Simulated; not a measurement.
# V_O (site 1) in Ba2ZrO4 (I4/mmm), charge +1

Aim: the structure, spin and electronic states of V_O (site 1) in Ba2ZrO4 (I4/mmm) with charge +1. The model is a cell of 28 host atoms with 1 O taken out.

Main program and level: unnamed code; plane-wave PAW DFT, PBEsol; relaxation and single points of a defect supercell at fixed charge in a uniform background.

**1. Starting point**

The cell holds 27 atoms: 8 Ba, 4 Zr and 15 O. Cell: a = 8.344 Å, b = 8.344 Å, c = 7.286 Å, α = 106.6°, β = 106.6°, γ = 90.0°. It derives from Ba2ZrO4 (space group I4/mmm). Nearest the centre at fractional (0.421, 0.421, 0.683): Zr23 at 2.11 Å, Ba1 at 2.59 Å, Ba8 at 2.95 Å, Ba2 at 2.95 Å, Ba22 at 2.95 Å, Ba15 at 2.95 Å, O12 at 2.97 Å, O20 at 2.97 Å. The cell carries charge +1.

As a file:

```xyz
27
Lattice="0.0000 -8.3441 0.0000 8.3441 0.0000 0.0000 -2.0860 2.0860 6.6624" Properties=species:S:1:pos:R:3 pbc="T T T"
Ba    2.0860   -2.0860    1.9597
Ba    0.0000    0.0000    4.7026
Zr    0.0000    0.0000    0.0000
O     0.0000    0.0000    2.1092
O     0.0000   -2.0860    0.0000
O     2.0860    0.0000    0.0000
Ba    6.2581   -2.0860    1.9597
Ba    4.1721    0.0000    4.7026
Zr    4.1721    0.0000    0.0000
O     6.2581   -2.0860    4.5532
O     4.1721    0.0000    2.1092
O     4.1721   -2.0860    0.0000
O     6.2581    0.0000    0.0000
Ba    2.0860   -6.2581    1.9597
Ba    0.0000   -4.1721    4.7026
Zr    0.0000   -4.1721    0.0000
O     2.0860   -6.2581    4.5532
O     0.0000   -4.1721    2.1092
O     0.0000   -6.2581    0.0000
O     2.0860   -4.1721    0.0000
Ba    6.2581   -6.2581    1.9597
Ba    4.1721   -4.1721    4.7026
Zr    4.1721   -4.1721    0.0000
O     6.2581   -6.2581    4.5532
O     4.1721   -4.1721    2.1092
O     4.1721   -6.2581    0.0000
O     6.2581   -4.1721    0.0000
```

Known beforehand: the electronic dielectric constant, (4.51, 4.51, 4.67), and the static one, (57.83, 57.83, 21.31), computed on the host (DFPT, PBEsol).

The cell's shortest repeat is 7.3 Å.

Spin is on, and the cell's moment is fixed at 1 μB.

**2. Geometry, PBEsol**

Random displacements of about 0.05 Å break the site symmetry at the start, so that the relaxation can reach a distorted minimum if there is one. Forces are taken on a 2×2×2 shifted mesh. The cell holds 1 electron fewer than the neutral one, with a uniform background that keeps it neutral on the whole. The electron count is odd, so at least one spin is unpaired; this run locks the moment at 1 μB.

Contents of qp1_M1.relax/input.yaml:

```yaml
crystal:
  lattice:
    - [0.0, -4.17205938, 0.0]
    - [4.17205938, 0.0, 0.0]
    - [-2.08602969, 2.08602969, 6.66236898]
  atoms:
    - { symbol: Ba, position: [0.64707396, 0.64707396, 0.29414793] }
    - { symbol: Ba, position: [0.35292604, 0.35292604, 0.70585207] }
    - { symbol: Zr, position: [0.0, 0.0, 0.0] }
    - { symbol: O, position: [0.8417087, 0.8417087, 0.6834174] }
    - { symbol: O, position: [0.1582913, 0.1582913, 0.3165826] }
    - { symbol: O, position: [0.5, 0.0, 0.0] }
    - { symbol: O, position: [0.0, 0.5, 0.0] }
  supercell: [2, 2, 1]
  defects: [{ vacancy: 3 }]
total_charge: 1
basis:
  ecutwfc: 420
  xc_grid: 2
hamiltonian:
  xc: pbesol
  pseudopotentials: { kind: paw, paw: { folder: soft_1 }, xc_functional: pbe }
kpoints:
  mp_grid: { grid: [2, 2, 2], shift: [0.5, 0.5, 0.5] }
magnetization:
  spin_polarized: true
  initial_magnetization: 1
  spin_locking: { lock_magnetization: hard }
scf:
  occupations: { method: fixed }
  max_iter: 80
output:
  forces: true
  charged_corrections:
    epsilon: [4.51, 4.51, 4.67]
    static_epsilon: [57.83, 57.83, 21.31]
relax:
  f_tol: 0.02
  max_steps: 80
  random_displacement: { amplitude: 0.05, seed: 5272 }
checkpoint:
  write: "../qp1_M1.relax.run"
  compress: false
  write_wavefunctions: true
  write_every: 100000
```

The run is started by

```console
$ dft run input.yaml --threads 4 --pin off --max-ram 15073MiB --backend cpu --events-out ev --progress --plain --runs-dir out
```

Numbers of over 12 decimals in the logs are rounded to 6 here.

What it wrote:

```text
[... repeated set-up lines and file paths are left out, and long positions are rounded to six places ...]
Engine: dft, x86_64-unknown-linux-gnu
Pseudopotentials: kind: paw
Pseudopotential: Ba, paw, valence charge 10, recommended cutoff 420 eV (normal), soft_1/Ba.paw
Pseudopotential: Zr, paw, valence charge 12, recommended cutoff 420 eV (normal), soft_1/Zr.paw
Pseudopotential: O, paw, valence charge 6, recommended cutoff 420 eV (normal), soft_1/O.paw
Functional definition: PBEsol
  exchange = pbesol_x
  correlation = pbesol_c
Crystal: 27 atoms, lattice volume = 463.863 Å³
Basis set: ecut = 420 eV, 9053 PW (Γ), exchange–correlation on 120×120×100 points (8 copies of the dense FFT grid, shifted against one another)
Bands: 136, of which v1, the nominal top of the filled ones, is band 109 counted from 1 (108 counted from 0)
Symmetry: 1 space group operations
k-points: 4 of 8 (time reversal used)
Non-local potential: Ba, projectors of the file, l = 0: 3, l = 1: 2, l = 2: 2, l = 3: 2
Non-local potential: Zr, projectors of the file, l = 0: 3, l = 1: 2, l = 2: 2, l = 3: 1
Non-local potential: O, projectors of the file, l = 0: 2, l = 1: 2, l = 2: 1
PAW form: soft (Blöchl's): semilocal exchange-correlation on the pseudo side does not see the compensation charge
PAW frozen core: Ba, regenerated for the run's functional, and the local potential with it (the file was generated under x = pbe(κ = 0.804, μ = 0.219515), c = pbe(β = 0.066725))
PAW frozen core: Zr, regenerated for the run's functional, and the local potential with it (the file was generated under x = pbe(κ = 0.804, μ = 0.219515), c = pbe(β = 0.066725))
PAW frozen core: O, regenerated for the run's functional, and the local potential with it (the file was generated under x = pbe(κ = 0.804, μ = 0.219515), c = pbe(β = 0.066725))
PAW one-centre angular grid: Ba, 194 points (default); XC on 64 Gauss nodes
PAW one-centre angular grid: Zr, 590 points (default); XC on 64 Gauss nodes
PAW one-centre angular grid: O, 110 points (default); XC on 64 Gauss nodes
Initial density: superposition of atomic densities (chi_scale 0.1, normalization cell, long waves kept (reshape's long-wave potential 0.23 eV rms))
Starting moments: Σ|m| = 1 μB on 27 of 27 sites
Initial wavefunctions: pseudopotential atomic-orbital guess
Functional: x = pbesol(κ = 0.804, μ = 0.123457), c = pbesol(β = 0.046)
SCF iter   1: F=—  HF=-71889.163332 eV  |F-HF|=—  |Δ(HF+E_count)|=         —  Δρ=3.60e-2 (↑3.60e-2 ↓3.50e-2)  dr2=2.19e1  dr2_m=4.87e-2  M=1.000 μB ∫|m|=1.037 μB  β_m=0.30  ethr=3.10e-3  ⟨swp⟩=5.0  Hψ=3662  notcnv=0  defer=192
preconditioner: auto → Resta (q_TF=auto, 2.404 Å⁻¹)  ε∞=4.7  [insulator: Δε(μ)=1.000 eV  Ē_g=11.713 eV  n_scr=114 (ndim 8)  ℏωp=22.4 eV  f_vac=0.000  ε∞_Penn≈4.7]
spin=Collinear: Resta preconditioning applied to the charge; magnetization (m = ρ↑ − ρ↓) channel mixes plain (no charge-response kernel on spin).
SCF iter   2: F=—  HF=-71885.667984 eV  |F-HF|=—  |Δ(HF+E_count)|=    3.50e0  Δρ=1.50e-2 (↑1.50e-2 ↓1.48e-2)  dr2=5.09e0  dr2_m=3.27e-2  M=1.000 μB ∫|m|=1.040 μB  β_m=0.38  ethr=3.10e-3  ⟨swp⟩=2.2  Hψ=1577  notcnv=0  defer=201
SCF iter   3: F=—  HF=-71885.219680 eV  |F-HF|=—  |Δ(HF+E_count)|=   4.48e-1  Δρ=8.45e-3 (↑8.19e-3 ↓8.45e-3)  dr2=1.60e0  dr2_m=1.20e-2  M=1.000 μB ∫|m|=1.034 μB  β_m=0.60  ethr=2.34e-3  ⟨swp⟩=3.8  Hψ=1504  notcnv=0  defer=201
SCF iter   4: F=—  HF=-71885.189965 eV  |F-HF|=—  |Δ(HF+E_count)|=   2.97e-2  Δρ=3.13e-3 (↑3.13e-3 ↓3.12e-3)  dr2=1.75e-1  dr2_m=4.33e-4  M=1.000 μB ∫|m|=1.023 μB  β_m=0.57  ethr=7.35e-4  ⟨swp⟩=3.0  Hψ=1776  notcnv=0  defer=200
SCF iter   5: F=—  HF=-71885.186779 eV  |F-HF|=—  |Δ(HF+E_count)|=   3.19e-3  Δρ=1.26e-3 (↑1.25e-3 ↓1.26e-3)  dr2=3.08e-2  dr2_m=1.10e-4  M=1.000 μB ∫|m|=1.022 μB  β_m=0.68  ethr=8.08e-5  ⟨swp⟩=2.0  Hψ=1538  notcnv=0  defer=204
SCF iter   6: F=—  HF=-71885.200343 eV  |F-HF|=—  |Δ(HF+E_count)|=   1.36e-2  Δρ=3.90e-4 (↑3.88e-4 ↓3.90e-4)  dr2=3.49e-3  dr2_m=8.76e-6  M=1.000 μB ∫|m|=1.023 μB  β_m=0.77  ethr=1.42e-5  ⟨swp⟩=2.8  Hψ=1367  notcnv=0  defer=204
SCF iter   7: F=—  HF=-71885.203211 eV  |F-HF|=—  |Δ(HF+E_count)|=   2.87e-3  Δρ=3.25e-4 (↑3.25e-4 ↓3.25e-4)  dr2=1.86e-3  dr2_m=9.19e-7  M=1.000 μB ∫|m|=1.023 μB  β_m=0.65  ethr=1.61e-6  ⟨swp⟩=2.0  Hψ=1764  notcnv=0  defer=204
SCF iter   8: F=—  HF=-71885.203238 eV  |F-HF|=—  |Δ(HF+E_count)|=   2.68e-5  Δρ=5.59e-5 (↑5.46e-5 ↓5.59e-5)  dr2=6.95e-5  dr2_m=4.09e-7  M=1.000 μB ∫|m|=1.023 μB  β_m=0.83  ethr=8.56e-7  ⟨swp⟩=2.0  Hψ=1530  notcnv=0  defer=204
SCF iter   9: F=—  HF=-71885.203310 eV  |F-HF|=—  |Δ(HF+E_count)|=   7.24e-5  Δρ=3.01e-5 (↑2.94e-5 ↓3.01e-5)  dr2=1.42e-5  dr2_m=4.48e-8  M=1.000 μB ∫|m|=1.023 μB  β_m=0.78  ethr=3.20e-8  ⟨swp⟩=2.0  Hψ=1530  notcnv=0  defer=204
SCF iter  10: F=-71885.203307 eV  HF=-71885.203311 eV  |F-HF|=4.20e-6  |Δ(HF+E_count)|=   1.14e-6  Δρ=1.98e-5 (↑1.98e-5 ↓1.88e-5)  dr2=5.78e-6  dr2_m=9.55e-9  M=1.000 μB ∫|m|=1.023 μB  ethr=4.61e-9  ⟨swp⟩=4.0  Hψ=3210  notcnv=0
SCF 1 converged in 10 iterations: F = -71885.203307 eV  dr2 = 5.78e-6
  greatest PAW one-centre occupation: 0.997 electrons in one spin orbital (limit 2), on the Zr atom at site 15 (counted from 0), in its partial waves of l = 0
relax step   1: F+E_penalty+E_count = -71885.20330726 eV  Δ(F+E_penalty+E_count) = +0.000e0 eV  max|allowed force component| = 3.239e0 eV/Å  Δτ_max = 0.0000 Å  (10 SCF iters, dr2 threshold 1.00e-5 eV, accepted)
[... the SCF cycles and remarks between the steps are left out from here to the last step ...]
relax step   2: F+E_penalty+E_count = -71885.76896772 eV  Δ(F+E_penalty+E_count) = -5.657e-1 eV  max|allowed force component| = 1.085e0 eV/Å  Δτ_max = 0.1950 Å  (7 SCF iters, dr2 threshold 1.00e-4 eV, accepted)
relax step   3: F+E_penalty+E_count = -71886.04075459 eV  Δ(F+E_penalty+E_count) = -2.718e-1 eV  max|allowed force component| = 2.251e-1 eV/Å  Δτ_max = 0.1110 Å  (6 SCF iters, dr2 threshold 7.35e-5 eV, accepted)
relax step   4: F+E_penalty+E_count = -71886.04937746 eV  Δ(F+E_penalty+E_count) = -8.623e-3 eV  max|allowed force component| = 4.226e-2 eV/Å  Δτ_max = 0.0211 Å  (6 SCF iters, dr2 threshold 3.17e-6 eV, accepted)
SCF iter   1: F=—  HF=-71886.049691 eV  |F-HF|=—  |Δ(HF+E_count)|=         —  Δρ=1.91e-4 (↑1.91e-4 ↓1.88e-4)  dr2=6.15e-4  dr2_m=1.53e-6  M=1.000 μB ∫|m|=1.017 μB  β_m=0.30  ethr=2.96e-6  ⟨swp⟩=5.0  Hψ=2184  notcnv=0  defer=204
SCF iter   2: F=—  HF=-71886.049613 eV  |F-HF|=—  |Δ(HF+E_count)|=   7.72e-5  Δρ=1.26e-4 (↑1.26e-4 ↓1.24e-4)  dr2=2.60e-4  dr2_m=7.93e-7  M=1.000 μB ∫|m|=1.017 μB  β_m=0.54  ethr=2.83e-7  ⟨swp⟩=1.0  Hψ=1168  notcnv=0  defer=204
SCF iter   3: F=—  HF=-71886.049562 eV  |F-HF|=—  |Δ(HF+E_count)|=   5.11e-5  Δρ=4.36e-5 (↑4.35e-5 ↓4.36e-5)  dr2=3.62e-5  dr2_m=5.82e-8  M=1.000 μB ∫|m|=1.017 μB  β_m=0.52  ethr=1.20e-7  ⟨swp⟩=2.0  Hψ=1461  notcnv=0  defer=176
SCF iter   4: F=—  HF=-71886.049779 eV  |F-HF|=—  |Δ(HF+E_count)|=   2.17e-4  Δρ=1.15e-5 (↑1.14e-5 ↓1.15e-5)  dr2=2.78e-6  dr2_m=1.07e-8  M=1.000 μB ∫|m|=1.017 μB  β_m=0.71  ethr=1.67e-8  ⟨swp⟩=2.0  Hψ=1546  notcnv=0  defer=176
SCF iter   5: F=—  HF=-71886.049779 eV  |F-HF|=—  |Δ(HF+E_count)|=   3.68e-8  Δρ=6.15e-6 (↑6.14e-6 ↓6.15e-6)  dr2=6.31e-7  dr2_m=6.85e-10  M=1.000 μB ∫|m|=1.017 μB  β_m=0.64  ethr=1.28e-9  ⟨swp⟩=2.0  Hψ=1574  notcnv=0  defer=176
iter 6 did not close the SCF: its close was put off for a magnetic moment that had not settled (scf_convergence_deferred on its scf_iter line)
SCF iter   6: F=-71886.049779 eV  HF=-71886.049779 eV  |F-HF|=5.97e-9  |Δ(HF+E_count)|=   6.58e-8  Δρ=2.20e-6 (↑2.20e-6 ↓2.14e-6)  dr2=7.18e-8  dr2_m=2.79e-10  M=1.000 μB ∫|m|=1.017 μB  β_m=0.68  ethr=4.61e-11  ⟨swp⟩=2.9  Hψ=3588  notcnv=0
SCF iter   7: F=-71886.049779 eV  HF=-71886.049779 eV  |F-HF|=4.06e-9  |Δ(HF+E_count)|=   1.63e-8  Δρ=7.23e-7 (↑7.23e-7 ↓7.07e-7)  dr2=9.35e-9  dr2_m=4.68e-11  M=1.000 μB ∫|m|=1.017 μB  ethr=3.31e-11  ⟨swp⟩=1.8  Hψ=2752  notcnv=0
SCF 5 converged in 7 iterations: F = -71886.049779 eV  dr2 = 9.35e-9
relax step   5: F+E_penalty+E_count = -71886.04977925 eV  Δ(F+E_penalty+E_count) = -4.018e-4 eV  max|allowed force component| = 5.248e-3 eV/Å  Δτ_max = 0.0061 Å  (7 SCF iters, accepted)
NSCF: frozen V_eff on 4 k-points
the band table was solved once a step of the walk had ended and its energy, with any forces and stress, was formed, with the checks that follow a solve (5641 applications of the Hamiltonian). They found nothing against the state; [...]
SCF converged after 7 iterations
Stability checked in part: among states of this total moment the steps that led to this state did not find it unstable. No probe was made; neither looks for a lower state of another moment (fixed_total_moment; see scf.lower_state_search)
Magnetization: 1.0000 μB (109.0000 up, 108.0000 down)
Absolute magnetization: 1.0185 μB (∫|ρ↑−ρ↓|, with the PAW one-centre terms)
Spin contamination: 0.0015 ħ² per cell (⟨S²⟩ above its minimum at these occupations)
Per-site moments (μB) at R_I (Å): [(0.033298, 1.135074), (0.015860, 1.076495), (9.012918164372857e-5, 0.858184), [... 24 left out ...]
Free energy (F): -71886.049779 eV
Harris-Foulkes:  -71886.049779 eV  (|F-HF|=4.06e-9)
Internal energy: -71886.049779 eV  (E = F + TS)
E sigma→0 (E₀):  -71886.049779 eV
Fermi energy:    11.394789 (↑ 11.394789, ↓ 8.926021) eV
--- Per-component energies (eV) ---
  E_band       = -537.731664
  E_kinetic    = 5069.357893
  E_local      = -12008.722010  (includes V_loc(G=0)·N_el)
  E_nonlocal   = 1837.073229
  E_hartree    = 4529.284088
  E_xc         = -3259.228545
  E_vxc        = -3131.406412  (∫ρ·V_xc dr)
  E_paw        = -54867.072184  (= ΣΔE_a)
  E_vpaw       = -1362.615759  (= ΣTr[D̂ρ^β])
  E_aug_tail   = 0.011361  (compensation charges beyond the density's cutoff)
  E_ewald      = -13189.157314
  E_core_change = 2.403703  (= ΣΔE_core)
  E_smearing   = -0.000000  (= −TS)
  E_closure    = 0.000000  (closes the sum)
  E_deformation_potential = 19.742643  (in the stress; not in F)
  Σ components = -71886.049779   (vs F -71886.049779, Δ=0.00e0)
--- Forces (eV/Å), atoms counted from 1 ---
  atom   1  Ba     0.00048545    -0.00099685    -0.00288005
  atom   2  Ba     0.00023069     0.00006382    -0.00132977
  atom   3  Zr     0.00195761    -0.00108376    -0.00190919
  atom   4  O     -0.00084261     0.00018090     0.00195739
  atom   5  O     -0.00169928    -0.00141288    -0.00075465
  atom   6  O      0.00151180     0.00129253    -0.00028830
  atom   7  Ba     0.00012229    -0.00061809    -0.00226536
  atom   8  Ba     0.00079184     0.00004980     0.00136270
  atom   9  Zr    -0.00196175     0.00057373     0.00018213
  atom  10  O     -0.00143478    -0.00093872     0.00145805
  atom  11  O      0.00085549     0.00061525     0.00082092
  atom  12  O      0.00212059     0.00170977     0.00130800
  atom  13  O     -0.00036550     0.00138054     0.00066853
  atom  14  Ba     0.00026784     0.00026937    -0.00268304
  atom  15  Ba     0.00056723     0.00076492     0.00028695
  atom  16  Zr    -0.00008478     0.00100424     0.00146360
  atom  17  O      0.00074631     0.00051509     0.00179461
  atom  18  O      0.00005305    -0.00038441     0.00030509
  atom  19  O     -0.00139167     0.00064181     0.00129256
  atom  20  O     -0.00184356    -0.00180756     0.00061197
  atom  21  Ba    -0.00076587     0.00071303     0.00159596
  atom  22  Ba    -0.00073397     0.00051163    -0.00524864
  atom  23  Zr    -0.00136529     0.00054927     0.00241116
  atom  24  O     -0.00154806     0.00073849    -0.00140430
  atom  25  O     -0.00051797    -0.00044164     0.00319277
  atom  26  O      0.00237793    -0.00219508    -0.00108704
  atom  27  O      0.00247857    -0.00168777    -0.00087338
  max |Σ_I F_I| component: 1.16e-5 eV/Å
--- Charged-cell corrections in eV (Makov–Payne, q = +1.000 e, ε = [57.830, 57.830, 21.310]) ---
  F (periodic)     = -71886.049779  (uncorrected; the corrections below are reported, never added to it)
  E_corr1          = +0.062011  (monopole, q²α_M/2ε̄L, of the cell on which ε is isotropic)
  F Makov-Payne    = -71885.987769  (F + E_corr1; no measured alignment; for a localised charge, not one spread in a band: unchecked)
  no potential alignment in this run, which stands beside a crystal: run the host's input off dft write-host-input, and read the two finished runs by dft place-levels (neither reads a slab, a wire or a sheet, whose cell leaves a vacuum)
--- Band table (eV; the first three rows and the last of 8) ---
  k-point 0 ↑: bands = ["-37.9488", "-37.7675", "-37.7669", "-37.7623", [... 128 left out ...] "15.7497", "15.8039", "15.8755", "15.9433"]
  k-point 1 ↑: bands = ["-37.9488", "-37.7675", "-37.7669", "-37.7623", [... 128 left out ...] "15.3409", "15.8023", "15.8645", "16.0283"]
  [... further k-points left out ...]
--- Relaxed structure (5 steps of the walk, 5 accepted, 0 SCFs on fresh bases) ---
  F+E_penalty+E_count = -71886.04977925 eV   max|allowed force component| = 5.248e-3 eV/Å
  atoms:
    - { symbol: Ba, position: [0.316154, 0.316083, 0.279770] }
    - { symbol: Ba, position: [0.172615, 0.171972, 0.708912] }
    - { symbol: Zr, position: [0.001260, 0.000809, 0.002040] }
    - { symbol: O, position: [0.081249, 0.081511, 0.317402] }
    - { symbol: O, position: [0.251215, 0.002667, 0.001914] }
    - { symbol: O, position: [0.002926, 0.250605, 0.001177] }
    - { symbol: Ba, position: [0.321592, 0.829946, 0.298558] }
    - { symbol: Ba, position: [0.171580, 0.683379, 0.706679] }
    - { symbol: Zr, position: [0.000415, 0.500416, -0.002108] }
    - { symbol: O, position: [0.421286, 0.923282, 0.683990] }
    - { symbol: O, position: [0.080334, 0.577540, 0.313411] }
    - { symbol: O, position: [0.252398, 0.496965, -0.008724] }
    - { symbol: O, position: [0.001206, 0.751331, 0.001445] }
    - { symbol: Ba, position: [0.830439, 0.321033, 0.298484] }
    - { symbol: Ba, position: [0.683856, 0.171176, 0.706762] }
    - { symbol: Zr, position: [0.500824, -1.276807926776707e-5, -0.002095] }
    - { symbol: O, position: [0.922815, 0.421630, 0.683959] }
    - { symbol: O, position: [0.578845, 0.078920, 0.313442] }
    - { symbol: O, position: [0.751573, 0.000587, 0.000698] }
    - { symbol: O, position: [0.497650, 0.252204, -0.007800] }
    - { symbol: Ba, position: [0.829160, 0.829039, 0.295037] }
    - { symbol: Ba, position: [0.685470, 0.684827, 0.712933] }
    - { symbol: Zr, position: [0.508565, 0.508229, 0.028007] }
    - { symbol: O, position: [0.922851, 0.921984, 0.684109] }
    - { symbol: O, position: [0.581392, 0.581897, 0.322806] }
    - { symbol: O, position: [0.745324, 0.498290, -0.010016] }
    - { symbol: O, position: [0.498526, 0.744669, -0.010921] }
```

The job ended after 44 s (4 threads of AMD EPYC 9R14 (Zen 4), shared host; peak memory 1.8 GiB; 2.7 min of CPU time).

Step by step:

```csv
step,energy less that of the first step (eV),largest force component (eV/Å)
1,0.0000,3.2388
2,-0.5657,1.0846
3,-0.8374,0.2251
4,-0.8461,0.0423
5,-0.8465,0.0052
```

The atoms that moved most (Å, from the sites as typed, ahead of the random displacement, the mean shift of all atoms taken out):

```csv
atom,dx,dy,dz,length
Zr23,0.004,-0.003,0.186,0.186
Ba1,-0.039,0.041,-0.097,0.112
Ba22,0.049,-0.051,0.046,0.084
O27,-0.028,-0.001,-0.074,0.079
O26,0.000,0.028,-0.068,0.073
Ba15,-0.053,-0.050,0.005,0.073
Ba2,-0.050,0.048,0.020,0.072
Ba8,0.049,0.052,0.005,0.072
```

The relaxed structure:

```xyz
27
Lattice="0.0000 -8.3441 0.0000 8.3441 0.0000 0.0000 -2.0860 2.0860 6.6624" Properties=species:S:1:pos:R:3 pbc="T T T"
Ba    2.0538   -2.0544    1.8639
Ba   -0.0439    0.0385    4.7230
Zr    0.0025   -0.0063    0.0136
O     0.0180   -0.0158    2.1146
O     0.0183   -2.0922    0.0128
O     2.0886   -0.0220    0.0078
Ba    6.3024   -2.0606    1.9891
Ba    4.2280    0.0425    4.7082
Zr    4.1799   -0.0079   -0.0140
O     6.2772   -2.0884    4.5570
O     4.1653   -0.0165    2.0881
O     4.1649   -2.1242   -0.0581
O     6.2662   -0.0070    0.0096
Ba    2.0561   -6.3066    1.9886
Ba   -0.0460   -4.2318    4.7087
Zr    0.0043   -4.1833   -0.0140
O     2.0914   -6.2733    4.5568
O     0.0047   -4.1761    2.0883
O     0.0034   -6.2698    0.0046
O     2.1207   -4.1687   -0.0520
Ba    6.3021   -6.3032    1.9656
Ba    4.2271   -4.2324    4.7498
Zr    4.1823   -4.1851    0.1866
O     6.2661   -6.2733    4.5578
O     4.1820   -4.1778    2.1507
O     4.1787   -6.2400   -0.0667
O     6.2364   -4.1825   -0.0728
```

The largest force component ends at 0.0052 eV/Å, within the tolerance of 0.02 eV/Å. The energy fell by 0.85 eV, counted from the randomly displaced start.

The atoms nearest to the centre after the run:

```csv
atom,distance (Å)
Zr23,2.296
Ba1,2.690
O12,2.898
O27,2.900
O20,2.905
O26,2.907
Ba2,3.013
Ba8,3.024
Ba15,3.029
Ba22,3.038
```

[end of part 1 of 2]

[Logs are printed without paths, hosts, clocks, repeated set-up lines and the standing remarks that a program may print on its own settings, such as how far it seeks lower states.]

[Hosts, paths, dates, database ids (printed as entryN), source tags and the programs' standing remarks are cut or masked in the printed files.]

[A defect's name tells the site on which it was built; relaxed atoms can leave that site.]

[For some hosts the program warned that the k-mesh of the response run may be too coarse for force constants and the static dielectric constant; such warnings are not shown here.]
